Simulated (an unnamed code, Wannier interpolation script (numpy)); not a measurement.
# MnSe: Hall response at cheaper and tighter settings

Aim: repeat the whole chain for MnSe with tighter settings, and see what each step buys.

Method: PBE with U = 4 eV on Mn, plane waves, spinors with spin–orbit coupling; Wannier interpolation on the unnamed code's states.

The database entry behind the starting cell differs from later determinations by our own check (about 0.4 % short), so it need not match the best structure at ambient conditions.

## 1. Starting point

It takes space group Fm-3m (No. 225, cubic). The conventional cell has a = 5.440 Å, b = 5.440 Å, c = 5.440 Å, α = 90.00°, β = 90.00°, γ = 90.00°. Mn has 6 Se at 2.72 Å nearest. Se has 6 Mn at 2.72 Å nearest. Farther neighbours and most contacts between anions are not listed.

The cell is taken from the Crystallography Open Database. 

## 2. The state with spin–orbit coupling, the unnamed code

Without spin–orbit coupling the anomalous Hall conductivity of a collinear magnet vanishes, so the run uses two-component states. It also sets the energy scale for the windows of the Wannier step. With the coupling on, the direction of the moments lowers the symmetry and decides which components may be finite. A path through the zone is solved too, as a test for the model.

Starting order: parallel moments, majority spin along (0.00, 0.00, 1.00).

Input file input.yaml:

```yaml
crystal:
  lattice:
    - [0.0, 2.72, 2.72]
    - [2.72, 0.0, 2.72]
    - [2.72, 2.72, 0.0]
  atoms:
    - { symbol: Mn, position: [0.0, 0.0, 0.0], spin: 4.5, spin_axis: [0.0, 0.0, 1.0] }
    - { symbol: Se, position: [0.5, 0.5, 0.5] }
kpoints:
  mp_grid: { grid: [6, 6, 6] }
  band_path:
    path:
      - [0.0, 0.0, 0.0]
      - [0.5, 0.0, 0.5]
      - [0.625, 0.25, 0.625]
      - [0.375, 0.375, 0.75]
      - [0.0, 0.0, 0.0]
      - [0.5, 0.5, 0.5]
    npoints: 15
scf:
  occupations: { method: fermi_dirac, width: 0.05 }
  n_extra_bands: 9
  max_iter: 120
hamiltonian:
  xc: pbe
  pseudopotentials: { kind: nc_fr }
  hubbard: { sites: [{ species: Mn, l: d, u_eff: 4.0 }] }
magnetization:
  noncollinear: true
  spin_orbit: true
basis:
  ecutwfc: 910.0
output:
  write_bands: true
  eigenvalues: true
checkpoint:
  write: ck
```

Command:

```sh
$ dft run input.yaml --threads 2 --pin off --max-ram 5120MiB --backend cpu --events-out ev --progress --plain --runs-dir out
```

Numbers of over 12 decimals in the logs are rounded to 6 here.

The log of the run:

```text
Warning: basis.ecutwfc = 910 eV is below the records' recommended 1306.14654 eV, and the density's cutoff is lower with it unless basis.ecutrho_ratio is high enough to keep the records' density cutoff: compare with a run at a higher cutoff
scf.n_extra_bands = 9 over 31 filled bands (N_el = 31.0): the run solves 40 bands
Engine: dft, aarch64-unknown-linux-gnu
Pseudopotentials: kind: nc_fr
[...]
k-point 1: bands = [... 27 lower, 9.8684, 9.9945, 10.4965, 10.6377, 13.5525, 13.6096, 13.6336, 14.0054, ... 5 higher]
  k-point 2: bands = [... 27 lower, 9.2404, 9.3579, 11.0407, 11.1788, 13.8201, 14.0670, 14.0792, 14.4524, ... 5 higher]
  k-point 29: bands = [... 27 lower, 8.3560, 8.5778, 8.6107, 8.8410, 11.6563, 12.3859, 13.0947, 13.6815, ... 5 higher]
Occupation matrices written to <dir>
[key lines of the parts left out:]
SCF converged after 11 iterations
Magnetization: |M| = 4.9989 μB,  M = (+0.0000, +0.0000, +4.9989) μB
Free energy (F): -6261.081435 eV
Fermi energy:    11.585366 eV
```

Elapsed: 41 s, on 2 threads of Arm Neoverse V1, shared host; peak memory 0.9 GiB.

Numbers from this step:

```yaml
fermi_energy: 11.59 eV
gap_the_smaller_of_mesh_and_path: 0.17 eV
magnetization: 4.999 μB
```

The run ends ferromagnetic, in the typed pattern.

The cutoff lies under the one recommended for these potentials, to save time; total energies need not be converged at it.

## 3. The Wannier set

The dense sums are done on a tight-binding model made from this coarse mesh. The frozen window covers the Fermi energy, where the model has to be best; the outer window reaches high to give the trial orbitals states to project on.

Trial orbitals: Mn 4s, Mn 3d, Se 4s and Se 4p (20 spinor functions). The windows are counted from 11.57 eV, midway between the highest filled and the lowest empty state of the run before: outer to 10.3 eV above it, frozen to 1.7 eV.

input.yaml, the sections that differ from step 2:

```yaml
kpoints:
  mp_grid: { grid: [6, 6, 6] }
checkpoint:
  read: ck
  post_process_only: true
output:
  wannier:
    kmesh: [4, 4, 4]
    projections:
      - { species: Mn, l: s, shell: 4 }
      - { species: Mn, l: d, shell: 3 }
      - { species: Se, l: s, shell: 4 }
      - { species: Se, l: p, shell: 4 }
    seedname: w
    disentanglement:
      window: [-2.93, 21.92]
      frozen_window: [-2.93, 13.3]
      conv_tol: 1.0e-07
      mix: 1.0
    minimise: true
    conv_tol: 1.0e-05
    max_iter: 1500
    write_tb: true
    ahc: { kmesh: [16, 16, 16], sigma_tolerance_s_per_cm: 10.0 }
# crystal, scf, hamiltonian, magnetization, basis: as in step 2
```

The log of the run:

```text
[...]
davidson cushion auto → off  (block headroom 9 ≥ Hubbard manifold empty extent 5; pin scf.eigensolver.cushion to override)
Crystal: 2 atoms, lattice volume = 40.247 Å³
Basis set: ecut = 910 eV, 2565 PW (Γ)
Bands: 40, of which v1, the nominal top of the filled ones, is band 31 counted from 1 (30 counted from 0)
Symmetry: 8 space group operations + 8 with time reversal
[...]
WARN: <dir> 1278 periodic images of 1056 elements of H(R) lie 4.88e-4 to 1.95e-3 Å beyond their element's nearest image, near the 9.77e-4 Å window within which an element is shared among its images; whether they share it moves the interpolated H(k) by 9.8e-2 eV (Frobenius norm, root mean square over the Brillouin zone); at the model's own mesh points H(k) does not change
[key lines of the parts left out:]
Magnetization: |M| = 4.9989 μB,  M = (+0.0000, -0.0000, +4.9989) μB
Free energy (F): -6261.081435 eV
Fermi energy:    11.585366 eV
```

The job ended after 2.7 min (2 threads; peak memory 0.96 GiB; 5.1 min of CPU time).

This step gave:

- gauge-invariant spread: 22.56 Å²
- total spread: 26.30 Å²
- line searches of the spread: 37
- subspace iterations: 15
- mean miss of frozen states between mesh points: 0.01141 eV

The run warns that some states missed the solver's threshold; the test on the path below shows whether that reached the model.

## 4. Berry-phase sums

The Berry curvature peaks sharply where spin–orbit coupling splits states near the Fermi energy, so the sum is repeated on finer meshes, and a temperature smooths the occupation step.

A script picks the subspace from the projections, lowers the spread by a short descent, and takes spin and orbital operators from the orthonormalised projections. Pairs of states closer than 0.02 eV are damped in the spin and orbital sums (the key broadening serves the optics alone). Meshes are rounded to multiples of the Wannier mesh, and the results are averaged over the point group, which imposes its zeros and equalities. The tops of the windows are set anew from the energies on the Wannier mesh. Vectors are given as (σ_yz, σ_zx, σ_xy). The axis is that of the majority spin, which the programs print as a positive magnetization (up less down electrons); the magnetic moment of electrons points against their spin, so papers that count along it give the other sign.

Input file berry.in:

```
seed = w
model = projections
fermi_energy = 11.57112
temperature = 100
threads = 2
moments = 0.000 0.000 4.277  -0.000 -0.000 0.125
meshes = 24 24 24  52 52 52  80 80 80
reduce_mesh = true
outer_window = -2.93 21.83
frozen_window = -2.93 13.55
subspace_iterations = 15
spread_steps = 150
start = atomic
broadening = 0.2
plane = -0.5 -0.0 -0.5  1 0 0  0 0 1
plane_points = 61
tight_binding_limit = true
bands_file = bands.tsv
path = 0 0 0  0.5 0 0.5  0.625 0.25 0.625  0.375 0.375 0.75  0 0 0  0.5 0.5 0.5
check_window = 1.59
```

Command:

```sh
$ python berry.py berry.in
```

The log of the run:

```text
Wannier interpolation of Berry-phase quantities

 bands 48, functions 20, k-points 64 (4 4 4), neighbours 8
 states in the outer window: 22 to 29; frozen: 13 to 19
 subspace: Omega_I = 22.2798 A^2 after 15 iterations; least singular value of the projections 4.03e-01; spread descent 14 steps; share on the trial orbitals 0.9874
 total spread 27.6981 A^2
   n      centre (A)                     spread (A^2)
   1    0.0000    0.0000    0.0000     2.9142
   2    0.0000    0.0000    0.0000     3.3589
   3    0.0000    0.0000    0.0000     0.5765
   4    0.0000    0.0000    0.0000     0.6710
   5    0.0000    0.0000    0.0000     0.5781
   6    0.0000    0.0000    0.0000     1.0341
[...]
sums are averaged over 16 operations of the point group (8 with time reversal)

 bands on the path within 1.59 eV of the Fermi level: miss against the run's own, r.m.s. 72.6 meV, largest 463 meV (299 levels)
 model ready after 1 s

 anomalous Hall conductivity at the Fermi level (S/cm)
   mesh            T = 0: yz          zx          xy    |  T: yz          zx          xy       seconds   points summed
   24   24   24          0.0         0.0         0.0  |         0.0         0.0         0.0       5.9     13824
   52   52   52          0.0         0.0         0.0  |         0.0         0.0         0.0       5.4     12544
   80   80   80          0.0         0.0         0.0  |         0.0         0.0         0.0      17.9     41024
 mesh 24 24 24: spin Hall z:xy x:yz y:zx      -0.1      -2.4      -2.4; orbital     -82.1     -81.9     -81.9; Nernst   0.000   0.000   0.000
 mesh 52 52 52: spin Hall z:xy x:yz y:zx      -0.1      -2.4      -2.4; orbital     -82.1     -81.9     -81.9; Nernst   0.000   0.000   0.000
 mesh 80 80 80: spin Hall z:xy x:yz y:zx      -0.1      -2.4      -2.4; orbital     -82.1     -81.9     -81.9; Nernst   0.000   0.000   0.000
 without the off-diagonal position elements, mesh 52 52 52, at T:         0.0         0.0         0.0
 largest part removed by the averaging on the shifted mesh 24 24 24 (noise of model and mesh): ahc 0, shc 0, ohc 0

 at the Fermi level, T = 100 K: states below 13.000, density of states 0.001 /eV a cell
[...]
plasma energies xx yy zz (eV):    0.024    0.024    0.024
 spin moment of the model (muB):    0.000    0.000    4.969
 orbital moment about the atoms (muB):   0.0000   0.0000   0.0101
 spin Hall conductivity ((hbar/e) S/cm); rows current, columns field
   x         0.0        0.0        0.0
             0.0        0.0       -2.4
             0.0        2.4        0.0
   y         0.0        0.0        2.4
             0.0        0.0        0.0
            -2.4        0.0        0.0
   z         0.0       -0.1        0.0
             0.1        0.0        0.0
             0.0        0.0        0.0
 orbital (atom-centred) Hall conductivity ((hbar/e) S/cm); rows current, columns field
   x         0.0        0.0        0.0
             0.0        0.0      -81.9
             0.0       81.9        0.0
   y         0.0        0.0       81.9
             0.0        0.0        0.0
           -81.9        0.0        0.0
   z         0.0      -82.1        0.0
            82.1        0.0        0.0
             0.0        0.0        0.0
[...]
curvature map on 61 x 61 points: largest |Omega| x y z (A^2)        0.5        0.4        4.0

 done after 35 s
```

The job ended after 36 s (2 threads; peak memory 0.15 GiB).

The model misses the run's bands near the Fermi energy by more than 50 meV r.m.s. or 400 meV, so its sums are not taken as properties.

Numbers from this step:

```yaml
least_singular_value_of_the_projections: 0.4027
miss_along_the_path_near_the_fermi_energy_r_m_s: 0.07256 eV
miss_along_the_path_near_the_fermi_energy_largest: 0.4632 eV
```

## 5. The state with spin–orbit coupling, the unnamed code

The chain is run anew with the cutoff, the self-consistent mesh and the Wannier mesh raised together, so their effects aren't told apart.

Starting order: parallel moments, majority spin along (0.00, 0.00, 1.00).

input.yaml, the sections that differ from step 3:

```yaml
kpoints:
  mp_grid: { grid: [7, 7, 7] }
  band_path:
    path:
      - [0.0, 0.0, 0.0]
      - [0.5, 0.0, 0.5]
      - [0.625, 0.25, 0.625]
      - [0.375, 0.375, 0.75]
      - [0.0, 0.0, 0.0]
      - [0.5, 0.5, 0.5]
    npoints: 15
basis:
  ecutwfc: 1040.0
output:
  write_bands: true
  eigenvalues: true
checkpoint:
  write: ck
# crystal, scf, hamiltonian, magnetization: as in step 3
```

Command:

```sh
$ dft run input.yaml --threads 2 --pin off --max-ram 5120MiB --backend cpu --events-out ev --progress --plain --runs-dir out
```

The log of the run:

```text
[...]
Crystal: 2 atoms, lattice volume = 40.247 Å³
Basis set: ecut = 1040 eV, 3119 PW (Γ)
Bands: 40, of which v1, the nominal top of the filled ones, is band 31 counted from 1 (30 counted from 0)
Symmetry: 8 space group operations + 8 with time reversal
[...]
k-points: 40 of 343 (time reversal used)
[...]
k-point 1: bands = [... 27 lower, 9.9660, 10.0870, 10.4391, 10.5726, 13.5260, 13.5570, 13.5838, 13.8519, ... 5 higher]
  k-point 2: bands = [... 27 lower, 9.3913, 9.5120, 10.8746, 11.0153, 13.7010, 13.9230, 13.9385, 14.5985, ... 5 higher]
  k-point 39: bands = [... 27 lower, 7.9217, 7.9691, 8.7487, 8.8741, 12.4823, 12.7380, 13.6721, 13.8652, ... 5 higher]
Occupation matrices written to <dir>
[key lines of the parts left out:]
SCF converged after 11 iterations
Magnetization: |M| = 4.9989 μB,  M = (+0.0000, -0.0000, +4.9989) μB
Free energy (F): -6261.847103 eV
Fermi energy:    11.686435 eV
```

The job ended after 60 s (2 threads; peak memory 1.1 GiB; 2 min of CPU time).

This step gave:

* Fermi energy: 11.69 eV
* gap, the smaller of mesh and path: 0.193 eV
* magnetization: 4.999 μB

The run ends ferromagnetic, in the typed pattern.

Against the run before, the free energy moves by -383 meV an atom.

## 6. Overlaps and projections

The Wannier step is made anew for this run.

Trial orbitals: Mn 4s, Mn 3d, Se 4s and Se 4p (20 spinor functions). The windows are counted from 11.57 eV, midway between the highest filled and the lowest empty state of the run before: outer to 10.3 eV above it, frozen to 1.7 eV.

input.yaml, the sections that differ from step 5:

```yaml
kpoints:
  mp_grid: { grid: [7, 7, 7] }
checkpoint:
  read: ck
  post_process_only: true
output:
  wannier:
    kmesh: [5, 5, 5]
    projections:
      - { species: Mn, l: s, shell: 4 }
      - { species: Mn, l: d, shell: 3 }
      - { species: Se, l: s, shell: 4 }
      - { species: Se, l: p, shell: 4 }
    seedname: w
    disentanglement:
      window: [-2.94, 21.91]
      frozen_window: [-2.94, 13.31]
      conv_tol: 1.0e-07
      mix: 1.0
    minimise: true
    conv_tol: 1.0e-05
    max_iter: 1500
    write_tb: true
    ahc: { kmesh: [15, 15, 15], sigma_tolerance_s_per_cm: 50.0 }
# crystal, scf, hamiltonian, magnetization, basis: as in step 5
```

The log of the run:

```text
[...]
Crystal: 2 atoms, lattice volume = 40.247 Å³
Basis set: ecut = 1040 eV, 3119 PW (Γ)
Bands: 40, of which v1, the nominal top of the filled ones, is band 31 counted from 1 (30 counted from 0)
Symmetry: 8 space group operations + 8 with time reversal
[...]
k-points: 40 of 343 (time reversal used)
Projection manifold: j_resolved (fully-relativistic pseudo-atomic orbitals)
[...]
k-point 2: bands = [... 27 lower, 9.3913, 9.5120, 10.8746, 11.0153, 13.7010, 13.9230, 13.9385, 14.5985, ... 5 higher]
  k-point 39: bands = [... 27 lower, 7.9217, 7.9691, 8.7487, 8.8741, 12.4823, 12.7380, 13.6721, 13.8652, ... 5 higher]
[...]
WARN: <dir> the Wannier model cuts a band at 11.592838 eV, where the run's search finds none. The quantised σ there is wrong if the search missed it: check on a finer output.wannier.kmesh
[key lines of the parts left out:]
Magnetization: |M| = 4.9989 μB,  M = (+0.0000, -0.0000, +4.9989) μB
Free energy (F): -6261.847103 eV
Fermi energy:    11.686435 eV
```

Elapsed: 7.1 min, on 2 threads; peak memory 1.2 GiB; 14 min of CPU time.

Numbers from this step:

- gauge-invariant spread: 23.49 Å²
- total spread: 26.93 Å²
- line searches of the spread: 33
- subspace iterations: 22
- mean miss of frozen states between mesh points: 0.006984 eV

The run warns that some states missed the solver's threshold; the test on the path below shows whether that reached the model.

## 7. Berry-phase sums

The script again builds its own model from the overlaps and sums it.

Input file berry.in:

```
seed = w
model = projections
fermi_energy = 11.57286
temperature = 100
threads = 2
moments = 0.000 -0.000 4.280  -0.000 -0.000 0.125
meshes = 25 25 25  55 55 55  80 80 80
reduce_mesh = true
outer_window = -2.94 21.85
frozen_window = -2.94 13.56
subspace_iterations = 15
spread_steps = 150
start = atomic
broadening = 0.1
plane = -0.0 -0.5 -0.5  0 1 0  0 0 1
plane_points = 61
tight_binding_limit = true
bands_file = bands.tsv
path = 0 0 0  0.5 0 0.5  0.625 0.25 0.625  0.375 0.375 0.75  0 0 0  0.5 0.5 0.5
check_window = 1.6
```

Command:

```sh
$ python berry.py berry.in
```

The log of the run:

```text
Wannier interpolation of Berry-phase quantities

 bands 48, functions 20, k-points 125 (5 5 5), neighbours 8
 states in the outer window: 24 to 29; frozen: 13 to 19
 subspace: Omega_I = 23.3903 A^2 after 15 iterations; least singular value of the projections 4.27e-01; spread descent 15 steps; share on the trial orbitals 0.9887
 total spread 28.7158 A^2
   n      centre (A)                     spread (A^2)
   1    0.0000    0.0000    0.0000     2.9151
   2    0.0000    0.0000    0.0000     3.5827
   3    0.0000    0.0000    0.0000     0.5939
   4    0.0000    0.0000    0.0000     0.7240
   5    0.0000    0.0000    0.0000     0.5815
   6    0.0000    0.0000    0.0000     1.0341
[...]
sums are averaged over 16 operations of the point group (8 with time reversal)

 bands on the path within 1.6 eV of the Fermi level: miss against the run's own, r.m.s. 103.0 meV, largest 355 meV (288 levels)
 model ready after 3 s

 anomalous Hall conductivity at the Fermi level (S/cm)
   mesh            T = 0: yz          zx          xy    |  T: yz          zx          xy       seconds   points summed
   25   25   25          0.0         0.0        -0.3  |         0.0         0.0        -0.3       6.6     15625
   55   55   55          0.0         0.0        -0.3  |         0.0         0.0        -0.3       6.6     15750
   80   80   80          0.0         0.0        -0.3  |         0.0         0.0        -0.3      18.1     43625
 mesh 25 25 25: spin Hall z:xy x:yz y:zx       0.2      -2.2      -2.3; orbital    -125.0    -124.3    -124.4; Nernst   0.000   0.000   0.000
 mesh 55 55 55: spin Hall z:xy x:yz y:zx       0.2      -2.2      -2.3; orbital    -125.0    -124.3    -124.4; Nernst   0.000   0.000   0.000
 mesh 80 80 80: spin Hall z:xy x:yz y:zx       0.2      -2.2      -2.3; orbital    -124.9    -124.3    -124.4; Nernst   0.000   0.000   0.000
 without the off-diagonal position elements, mesh 55 55 55, at T:         0.0         0.0        -0.3
 largest part removed by the averaging on the shifted mesh 25 25 25 (noise of model and mesh): ahc 0, shc 0, ohc 0

 at the Fermi level, T = 100 K: states below 13.003, density of states 0.018 /eV a cell
[...]
plasma energies xx yy zz (eV):    0.709    0.709    0.709
 spin moment of the model (muB):    0.000    0.000    4.966
 orbital moment about the atoms (muB):   0.0000   0.0000   0.0095
 spin Hall conductivity ((hbar/e) S/cm); rows current, columns field
   x         0.0        0.0        0.0
             0.0        0.0       -2.2
             0.0        2.3        0.0
   y         0.0        0.0        2.2
             0.0        0.0        0.0
            -2.3        0.0        0.0
   z         0.0        0.2        0.0
            -0.2        0.0        0.0
             0.0        0.0        0.0
 orbital (atom-centred) Hall conductivity ((hbar/e) S/cm); rows current, columns field
   x         0.0        0.0        0.0
             0.0        0.0     -124.3
             0.0      124.4        0.0
   y         0.0        0.0      124.3
             0.0        0.0        0.0
          -124.4        0.0        0.0
   z         0.0     -124.9        0.0
           124.9        0.0        0.0
             0.0        0.0        0.0
[...]
curvature map on 61 x 61 points: largest |Omega| x y z (A^2)        0.3        0.4        2.9

 done after 40 s
```

Run time: 41 s. Hardware: 2 threads; peak memory 0.23 GiB.

The model misses the run's bands near the Fermi energy by more than 50 meV r.m.s. or 400 meV, so its sums are not taken as properties.

Read from the output:

- least singular value of the projections: 0.4272
- miss along the path near the Fermi energy, r.m.s.: 0.1030 eV
- miss along the path near the Fermi energy, largest: 0.3555 eV

(Continued in part 2 of 2.)

[Logs and program files are shortened in this print: banners, set-up blocks, solver, clock and traceback lines can be left out without a mark of their own.]

[Logs are printed without paths, hosts, clocks, repeated set-up lines and the standing remarks that a program may print on its own settings, such as how far it seeks lower states.]

[Hosts, paths, dates, database ids (printed as entryN), source tags and the programs' standing remarks are cut or masked in the printed files.]

[Where a cell is said to come from a database of computed structures, the database is the Materials Project.]

[Lattice constants of own cells that a recipe calls measured were typed without a cited source.]
